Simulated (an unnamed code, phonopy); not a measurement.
# CaS (Oldhamite, Fm-3m): a volume series of phonon spectra, part 2 of 2

Aim: how the vibrations of CaS (Oldhamite) shift with volume, and the expansion that follows.

What experiment has found for this phase:
- heat capacity C_P per formula unit 47.4 J/mol/K near room temperature (given in “High-Throughput Prediction of Finite-Temperature Properties using the Quasi-Harmonic Approximation”, 2016, arXiv:1603.06924)

unnamed code; DFT LDA, scalar-relativistic, plane waves, PAW.

So far. Step 11 (Lattice dynamics at this volume, V/V0 1.03): No mode is imaginary beyond numerical noise at the solved wavevectors. The highest zone-centre mode (no LO–TO term) moved by -6.2 % for a volume change of +3.0 %. Step 12 (A cell at another volume, V/V0 0.97): The run ends at a pressure of 2.20 GPa.

The database entry behind the starting cell differs from later determinations by our own check (0.1 to 0.3 % short, probably kX units), so it need not match the best structure at ambient conditions.

### 13. Lattice dynamics at this volume, V/V0 0.97

The input, input.yaml:

```yaml
crystal:
  lattice:
    - [0.0, 2.7537822738, 2.7537822738]
    - [2.7537822738, 0.0, 2.7537822738]
    - [2.7537822738, 2.7537822738, 0.0]
  atoms:
    - { symbol: Ca, position: [0.0, 0.0, 0.0] }
    - { symbol: S, position: [0.5, 0.5, 0.5] }
kpoints:
  mp_grid: { grid: [8, 8, 8] }
hamiltonian:
  xc: lda
scf:
  occupations: { method: fixed }
output:
  eigenvalues: true
phonons:
  method: dfpt
  dielectric: true
  rigid_motions: translations
  qmesh: [4, 4, 4]
  temperatures: { t_max: 1000, t_step: 50 }
  qpath:
    path:
      - [[0.0, 0.0, 0.0], [0.5, 0.0, 0.5], [0.625, 0.25, 0.625]]
      - [[0.375, 0.375, 0.75], [0.0, 0.0, 0.0], [0.5, 0.5, 0.5], [0.5, 0.25, 0.75], [0.5, 0.0, 0.5]]
    npoints: 10
```

Started as:

```
$ dft run input.yaml --threads 4 --pin off --max-ram 16384MiB --backend cpu --events-out ev --progress --plain --runs-dir out
```

It took 42 s on 4 threads of Intel Xeon Platinum 8488C (Sapphire Rapids), shared host; peak memory 0.91 GiB; 2.6 min of CPU time.

No mode is imaginary beyond numerical noise at the solved wavevectors. The highest zone-centre mode (no LO–TO term) moved by +6.4 % for a volume change of -3.0 %.

### 14. Single point at a scaled cell, V/V0 1.05

The cell differs from the one that the last finished run ended in (a 3.894 → 3.999 Å, b 3.894 → 3.999 Å, c 3.894 → 3.999 Å).

input.yaml, the sections that differ from step 13:

```yaml
crystal:
  lattice:
    - [0.0, 2.8274967971, 2.8274967971]
    - [2.8274967971, 0.0, 2.8274967971]
    - [2.8274967971, 2.8274967971, 0.0]
  atoms:
    - { symbol: Ca, position: [0.0, 0.0, 0.0] }
    - { symbol: S, position: [0.5, 0.5, 0.5] }
output:
  forces: true
  stress: true
  eigenvalues: true
# kpoints, hamiltonian, scf: as in step 13
# phonons: removed
```

Elapsed: 0.47 s, on 4 threads; peak memory 0.34 GiB.

The run ends at a pressure of -2.97 GPa.

### 15. Phonons, V/V0 1.05

input.yaml, the sections that differ from step 14:

```yaml
output:
  eigenvalues: true
phonons:
  method: dfpt
  dielectric: true
  rigid_motions: translations
  qmesh: [4, 4, 4]
  temperatures: { t_max: 1000, t_step: 50 }
  qpath:
    path:
      - [[0.0, 0.0, 0.0], [0.5, 0.0, 0.5], [0.625, 0.25, 0.625]]
      - [[0.375, 0.375, 0.75], [0.0, 0.0, 0.0], [0.5, 0.5, 0.5], [0.5, 0.25, 0.75], [0.5, 0.0, 0.5]]
    npoints: 10
# crystal, kpoints, hamiltonian, scf: as in step 14
```

Wall time 55 s (4 threads); peak memory 0.94 GiB; 3.3 min of CPU time.

No mode is imaginary beyond numerical noise at the solved wavevectors. The highest zone-centre mode (no LO–TO term) moved by -10.2 % for a volume change of +5.0 %.

### 16. Mode Grüneisen parameters

This step: DFT LDA, scalar-relativistic, plane waves, PAW (phonopy 4.10.0).

This step gave:

```yaml
share_of_modes_with_a_negative_grueneisen_parameter: 0.015
```

Mean Grüneisen, by row:

| T (K) | heat-capacity-weighted mean | root mean square |
| --- | --- | --- |
| 50 | 1.068 | 1.288 |
| 100 | 1.321 | 1.486 |
| 200 | 1.405 | 1.547 |
| 300 | 1.421 | 1.558 |
| 500 | 1.429 | 1.564 |
| 800 | 1.432 | 1.566 |

Mean mode Grueneisen parameter against wavenumber:

| wavenumber (cm⁻¹) | mean mode Grueneisen parameter |
| --- | --- |
| 6 | - |
| 18 | - |
| 41 | 0.435 |
| 53 | 0.881 |
| 76 | 0.943 |
| 88 | 0.722 |
| 100 | 0.719 |
| 123 | 0.69 |
| 135 | 0.737 |
| 147 | 0.99 |
| 170 | 1.39 |
| 182 | 0.745 |
| 206 | 1.39 |
| 217 | 1.61 |
| 229 | 1.87 |
| 252 | 2.05 |
| 264 | 1.81 |
| 276 | 1.31 |
| 299 | 1.11 |
| 311 | 1.07 |
| 335 | 1.06 |
| 346 | 1.07 |

Volume series, by row:

| V/V0 | V (Å³/atom) | pressure (GPa) | E - E0 (meV/atom) | gap (eV) | zero-point energy (meV/atom) | lowest on the path (cm⁻¹) | highest at Gamma without the LO-TO term (cm⁻¹) |
| --- | --- | --- | --- | --- | --- | --- | --- |
| 0.97 | 20.88 | 2.205 | 4.349 | 1.885 | 40.48 | 0 | 258.1 |
| 0.985 | 21.21 | 1.065 | 1.069 | 1.93 | 39.58 | 0 | 250.2 |
| 1 | 21.53 | 0.01 | 0 | 1.973 | 38.68 | 0 | 242.6 |
| 1.015 | 21.85 | -0.967 | 0.977 | 2.014 | 37.81 | 0 | 235 |
| 1.03 | 22.17 | -1.871 | 3.85 | 2.053 | 36.96 | 0 | 227.5 |
| 1.05 | 22.61 | -2.972 | 10.38 | 2.101 | 35.84 | 0 | 217.7 |

The optical frequency at Gamma without the LO-TO term, mode 4 by V/V0:

| V/V0 | optical frequency at Gamma without the LO-TO term, mode 4 (cm⁻¹) |
| --- | --- |
| 0.9700 | 258 |
| 0.9850 | 250 |
| 1.0000 | 243 |
| 1.0150 | 235 |
| 1.0300 | 228 |
| 1.0500 | 218 |

Grüneisen at points, by row:

| point | branch | frequency (cm⁻¹) | mode Grüneisen parameter |
| --- | --- | --- | --- |
| Γ | 4 | 242.5 | 2.1 |
| Γ | 6 | 353 | 1.07 |
| X | 1 | 122.2 | 0.02 |
| X | 3 | 185.1 | 0.22 |
| X | 4 | 250.3 | 2.21 |
| X | 6 | 267.1 | 2.16 |
| U | 1 | 150.1 | 0.98 |
| U | 2 | 173.4 | 0.15 |
| U | 3 | 188.5 | 0.74 |
| U | 4 | 234.9 | 2.16 |
| U | 5 | 262.6 | 1.85 |
| U | 6 | 263 | 2.19 |
| K | 1 | 150.1 | 0.98 |
| K | 2 | 173.4 | 0.15 |
| K | 3 | 188.5 | 0.74 |
| K | 4 | 234.9 | 2.16 |
| K | 5 | 262.6 | 1.85 |
| K | 6 | 263 | 2.19 |
| L | 1 | 173.3 | 2.06 |
| L | 3 | 209.1 | 1.79 |
| L | 5 | 271.7 | 1.13 |
| L | 6 | 284.5 | 1.06 |
| W | 1 | 160.8 | 0.11 |
| W | 3 | 205.9 | 1.68 |
| W | 4 | 231.6 | 1.48 |
| W | 5 | 260.4 | 2.19 |

### 17. Quasi-harmonic fit by phonopy

Numbers from this step:

```
volume expansion coefficient at 300 K : 39.87 1e-6/K
isothermal bulk modulus at 300 K      : 63.56 GPa
C_P at 300 K                          : 23.35 J/mol-atom/K
Grüneisen parameter at 300 K          : 1.452
```

Table of energy (each curve on its own zero) by volume; values in meV/atom:

| volume (Å³/atom) | static | F at 0 K | F at 300 K | F at 900 K |
| --- | --- | --- | --- | --- |
| 20.883 | 4.35 | 6.61 | 9.02 | 17.3 |
| 21.206 | 1.07 | 2.42 | 3.92 | 8.98 |
| 21.529 | 0 | 0.46 | 1.03 | 2.88 |
| 21.852 | 0.98 | 0.56 | 0.17 | -1.22 |
| 22.174 | 3.85 | 2.58 | 1.21 | -3.46 |
| 22.605 | 10.4 | 8 | 5.28 | -3.82 |

Phonopy-qha, vinet fit of F(V) at each temperature; no electronic free energy. Qha vinet, by row:

| T (K) | fitted volume (Å³/atom) | alpha_V (1e-6/K) | B_T (GPa) | C_P (J/mol-atom/K) | Grueneisen |
| --- | --- | --- | --- | --- | --- |
| 100 | 21.69 | 19.67 | 66.03 | 12.74 | 1.322 |
| 150 | 21.71 | 29.5 | 65.48 | 18.18 | 1.396 |
| 200 | 21.75 | 34.76 | 64.86 | 20.92 | 1.426 |
| 250 | 21.79 | 37.84 | 64.22 | 22.43 | 1.442 |
| 300 | 21.83 | 39.87 | 63.56 | 23.35 | 1.452 |
| 350 | 21.88 | 41.35 | 62.88 | 23.96 | 1.461 |
| 400 | 21.92 | 42.54 | 62.2 | 24.4 | 1.468 |
| 450 | 21.97 | 43.55 | 61.51 | 24.74 | 1.474 |
| 500 | 22.02 | 44.46 | 60.81 | 25.02 | 1.481 |
| 550 | 22.07 | 45.32 | 60.1 | 25.25 | 1.487 |
| 600 | 22.12 | 46.13 | 59.38 | 25.45 | 1.493 |
| 650 | 22.17 | 46.94 | 58.66 | 25.64 | 1.499 |
| 700 | 22.22 | 47.73 | 57.93 | 25.82 | 1.506 |
| 750 | 22.28 | 48.53 | 57.19 | 25.98 | 1.512 |
| 800 | 22.33 | 49.35 | 56.44 | 26.15 | 1.518 |

The volume expansion coefficient, phonopy-qha, Vinet by temperature:

temperature (K), volume expansion coefficient, phonopy-qha, Vinet (1e-6/K) and a bar from the least value:
```
       75       12.4 
      100       19.7 ######
      125       25.4 ##########
      150       29.5 ##############
      175       32.5 ################
      200       34.8 ##################
      225       36.5 ###################
      250       37.8 ####################
      275       38.9 #####################
      300       39.9 ######################
      325       40.7 #######################
      350       41.4 #######################
      375       42.0 ########################
      400       42.5 ########################
      425       43.1 #########################
      475       44.0 #########################
      500       44.5 ##########################
      525       44.9 ##########################
      550       45.3 ##########################
      575       45.7 ###########################
      600       46.1 ###########################
      625       46.5 ###########################
      650       46.9 ############################
      675       47.3 ############################
      700       47.7 ############################
      725       48.1 #############################
      750       48.5 #############################
      775       48.9 #############################
      800       49.4 ##############################
      825       49.8 ##############################
```

The fit gives a volume expansion of 39.9 × 10⁻⁶/K at 300 K.

### 18. Outcome

```
volume expansion coefficient at 300 K  : 39.87 1e-6/K
isothermal bulk modulus at 300 K       : 63.56 GPa
C_P at 300 K                           : 23.35 J/mol-atom/K
Grüneisen parameter at 300 K           : 1.452
mean mode Grüneisen parameter at 300 K : 1.42
```

**Reading.** Near room temperature CaS (Oldhamite) expands by 39.9 × 10⁻⁶/K in volume by LDA, with C_P = 23.4 J/(mol K) per mole of atoms and B_T = 63.6 GPa. The table stops at 825 K because beyond it the fitted volume comes within 1 % of the largest computed cell, where the fit loses its support. C_P at room temperature is 94 % of the classical 3R an atom. A measured heat capacity per formula unit near room temperature is 47.4 J/mol/K (arXiv:1603.06924); the calculated 46.7 J/mol/K differs by -1 %. The heat-capacity-weighted Grüneisen parameter goes from 1.07 at 50 K to 1.43 at 800 K. Weighting γ by the density of states and each mode's heat capacity at 300 K, modes below 120 cm⁻¹ give about 4 % of the sum of γC that drives the expansion, those up to 240 cm⁻¹ 53 % and the rest 43 %. Among the labelled points γ is largest for branch 4 at X (250 cm⁻¹, 2.2) and smallest for branch 1 at X (122 cm⁻¹, 0.02). The PAW files were made for PBE and are used here under another functional, for which the program regenerates the frozen cores.

[Logs are printed without paths, hosts, clocks, repeated set-up lines and the standing remarks that a program may print on its own settings, such as how far it seeks lower states.]

[Hosts, paths, dates, database ids (printed as entryN), source tags and the programs' standing remarks are cut or masked in the printed files.]

[A step with changed settings may run another functional than the one named; its input shows which.]

[Of the runs on displaced cells, only some may be shown.]
